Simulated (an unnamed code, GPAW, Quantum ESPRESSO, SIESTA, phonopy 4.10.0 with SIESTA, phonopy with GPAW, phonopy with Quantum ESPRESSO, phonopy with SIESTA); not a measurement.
# Sr3SnO (Pm-3m): frozen phonons in the unit cell, part 3 of 3

Is this structure of Sr3SnO (Pm-3m) stable at the zone centre, and do the programs agree?

Quantum ESPRESSO 7.5; DFT LDA, plane waves, GBRV ultrasoft pseudopotentials (first level; the others are named where they enter).

So far, highest optical zone-centre mode (no LO-TO term) (cm⁻¹): step 5 (from forces to phonons, Quantum ESPRESSO LDA (own cell)) 264; step 8 (force constants by phonopy, GPAW LDA (own cell)) 265.

## (12) Force constants by phonopy, SIESTA LDA DZP (own cell)

Level of this step: DFT LDA, numerical atomic orbitals (DZP), PseudoDojo norm-conserving pseudopotentials converted to PSML (phonopy 4.10.0 with SIESTA).

phonons.py reads:

```python
import numpy as np
import phonopy

ph = phonopy.load('phonopy_disp.yaml', produce_fc=False, is_nac=False)
f = np.load('forces.npy')
ph.forces = f - f.mean(axis=1, keepdims=True)
ph.produce_force_constants()
ph.symmetrize_force_constants()
ph.run_qpoints([[0, 0, 0]])
print('THz', np.round(ph.qpoints.frequencies[0], 3))
ph.set_irreps([0, 0, 0], degeneracy_tolerance=0.05)
ph.show_irreps()
```

Started as:

```sh
python phonons.py
```

The program printed:

```text
THz [-0.     0.     0.     3.28   3.28   3.28   3.39   3.39   3.39   5.534
  5.534  5.534  9.036  9.036  9.036]

-------------------------------
  Irreducible representations
-------------------------------
q-point: [0. 0. 0.]
Point group: m-3m
Point group at q-point: m-3m

Original rotation matrices:

     1         2         3         4         5         6
 --------  --------  --------  --------  --------  --------
  1  0  0  -1  0  0   0 -1  0   0  1  0  -1  0  0   1  0  0
  0  1  0   0 -1  0   1  0  0  -1  0  0   0 -1  0   0  1  0
  0  0  1   0  0 -1   0  0  1   0  0 -1   0  0  1   0  0 -1

     7         8         9        10        11        12
 --------  --------  --------  --------  --------  --------
[...]
13        14        15        16        17        18
 --------  --------  --------  --------  --------  --------
[...]
37        38        39        40        41        42
[...]
43        44        45        46        47        48
[...]
Transformation matrix:

 1.000  0.000  0.000
 0.000  1.000  0.000
[...]
C2        sgd       C3        S6        C4        S4
[...]
C3        S6        C2        sgd       C3        S6
[...]
C4        S4        C3        S6        C4        S4
[...]
C3        S6        C2        sgd       C3        S6
 --------  --------  --------  --------  --------  --------
[...]
C2        sgd       C3        S6        C4        S4
 --------  --------  --------  --------  --------  --------
[...]
0  0 -1   0  0  1   0  0 -1   0  0  1   0  0 -1   0  0  1
  0 -1  0   0  1  0  -1  0  0   1  0  0   0  1  0   0 -1  0

Character table:

  1 (  -0.000): T1u
    ( 3,   0.0) ( 3, 180.0) ( 1,   0.0) ( 1, 180.0) ( 1, 180.0) ( 1,   0.0)
    ( 1,   0.0) ( 1, 180.0) ( 1, 180.0) ( 1,   0.0) ( 1, 180.0) ( 1,   0.0)
    ( 1, 180.0) ( 1,   0.0) ( 1, 180.0) ( 1,   0.0) ( 0,   0.0) ( 0,   0.0)
[...]
4 (   3.280): T2u
[...]
7 (   3.390): T1u
[...]
10 (   5.534): T1u
[...]
13 (   9.036): T1u
[...]
( 0,   0.0) ( 0,   0.0) ( 1, 180.0) ( 1,   0.0) ( 0,   0.0) ( 0,   0.0)
    ( 1, 180.0) ( 1,   0.0) ( 0,   0.0) ( 0,   0.0) ( 1,   0.0) ( 1, 180.0)
```

Worked out from the results:

```yaml
highest_optical_zone_centre_mode_no_lo_to_term: 301.4 cm⁻¹
lowest_optical_zone_centre_mode: 109.4 cm⁻¹
```

No LO-TO term; unit eigenvectors of the mass-weighted matrix. The modes at Γ (shares of kinetic energy by element, %):

```csv
mode,frequency (cm⁻¹),symmetry,Sr %,Sn %,O %
1,0.0,T1u,66,30,4
2,0.0,T1u,66,30,4
3,0.0,T1u,66,30,4
4,109.4,T2u,100,0,0
5,109.4,T2u,100,0,0
6,109.4,T2u,100,0,0
7,113.1,T1u,30,69,1
8,113.1,T1u,30,69,1
9,113.1,T1u,30,69,1
10,184.6,T1u,99,1,0
11,184.6,T1u,99,1,0
12,184.6,T1u,99,1,0
13,301.4,T1u,5,0,95
14,301.4,T1u,5,0,95
15,301.4,T1u,5,0,95
```

Displacements in mode 6 (109.4 cm⁻¹), the largest set to 1:
```
Sr1  0.00  0.21 -1.00
Sr2  0.18  0.00  1.00
Sr3 -0.18 -0.21  0.00
Sn4  0.00  0.00  0.00
O5   0.00  0.00  0.00
```

Displacements in mode 13 (301.4 cm⁻¹), the largest set to 1:
```
Sr1  0.00 -0.05 -0.01
Sr2  0.00 -0.06 -0.01
Sr3  0.00 -0.05 -0.01
Sn4  0.00 -0.01  0.00
O5   0.00  1.00  0.13
```

The highest optical mode goes from 264 cm⁻¹ in the first level to 301 cm⁻¹, in a cell 11.6 % larger.

## (13) The two compared: Quantum ESPRESSO LDA GBRV ultrasoft 45 (own cell) and SIESTA LDA DZP (own cell)

Numbers from this step:

- root-mean-square difference: 26.48 cm⁻¹
- largest difference: 37.67 cm⁻¹

Optical modes, paired by symmetry label. Frequencies side by side, by row:

```csv
q (reciprocal lattice),mode,Quantum ESPRESSO LDA GBRV ultrasoft 45 (own cell) (cm⁻¹),SIESTA LDA DZP (own cell) (cm⁻¹)
0 0 0,4,85.63,109.4
0 0 0,5,85.63,109.4
0 0 0,6,85.63,109.4
0 0 0,7,91.29,113.1
0 0 0,8,91.29,113.1
0 0 0,9,91.29,113.1
0 0 0,10,166,184.6
0 0 0,11,166,184.6
0 0 0,12,166,184.6
0 0 0,13,263.7,301.4
0 0 0,14,263.7,301.4
0 0 0,15,263.7,301.4
```

The largest difference on the solved modes is 37.7 cm⁻¹, 14 % of the first level's highest frequency, on a mode that goes from 264 to 301 cm⁻¹. With one functional a miss of this size is no scatter between programs: it points to the atomic-orbital basis or the pseudopotentials of the second run.

## (14) The ladder

Results are set side by side.

Optical modes at the zone centre, no LO-TO term. Levels:

```csv
level,volume (Å³/atom),highest (cm⁻¹),median (cm⁻¹),lowest optical (cm⁻¹),imaginary modes
Quantum ESPRESSO LDA GBRV ultrasoft 45 (own cell),25.37,263.7,128.6,85.6,0
GPAW LDA 650 (own cell),25.53,264.5,128.5,85.9,0
SIESTA LDA DZP (own cell),28.33,301.4,148.8,109.4,0
```

The highest mode spans 263.7 to 301.4 cm⁻¹ over the rows.

## (15) What came out

| Property | Result |
| --- | --- |
| space group after relaxation | Pm-3m |
| highest and lowest optical mode, Quantum ESPRESSO LDA GBRV ultrasoft 45 (own cell) | 264 and 86 cm⁻¹ |
| highest and lowest optical mode, GPAW LDA 650 (own cell) | 264 and 86 cm⁻¹ |
| highest and lowest optical mode, SIESTA LDA DZP (own cell) | 301 and 109 cm⁻¹ |
| highest optical zone-centre mode (no LO-TO term) (first level) | 263.7 cm⁻¹ |

**Reading.** With Quantum ESPRESSO LDA the optical modes of Sr3SnO at the zone centre run from 86 to 264 cm⁻¹, so it is stable at Γ. Each in its own relaxed cell, GPAW LDA 650 misses Quantum ESPRESSO LDA GBRV ultrasoft 45 by 0.19 %, and SIESTA LDA DZP, the farthest, misses it by 10 % of its highest frequency (root mean square). GPAW LDA 650 (own cell) and SIESTA LDA DZP (own cell) stand 9.9 % apart by the same measure. Where modes are paired by rank, a crossing of modes can hide larger changes than these shares show. No row of the table has an imaginary mode at the zone centre; other wavevectors were not solved. These are harmonic frequencies at zero temperature: anharmonic shifts and linewidths and thermal expansion are left out. The functional closes or nearly closes the gap here, so the crystal was run with smearing as for a metal, whatever it is in nature. The unnamed code's run uses PAW files made for PBE under another functional. The electrons are smeared by 0.1 eV in the forces, which acts like an electron temperature; in a metal or semimetal, modes can move by several per cent with it and with the k mesh.

Wall times in the study that this comes from, which may hold more runs than are used here (LDA, Sr3SnO, 5 atoms), on shared hosts:

| program | run | k-mesh | cutoff | basis | supercell | hardware | wall time |
| --- | --- | --- | --- | --- | --- | --- | --- |
| unnamed code | SCF | 4×4×4 | 420 eV | – | – | 8 threads of Arm Neoverse V1 | 1.2 s |

[Host names and launcher messages were left out of these logs when they were recorded.]

[Logs are printed without paths, hosts, clocks, repeated set-up lines and the standing remarks that a program may print on its own settings, such as how far it seeks lower states.]

[Hosts, paths, dates, database ids (printed as entryN), source tags and the programs' standing remarks are cut or masked in the printed files.]
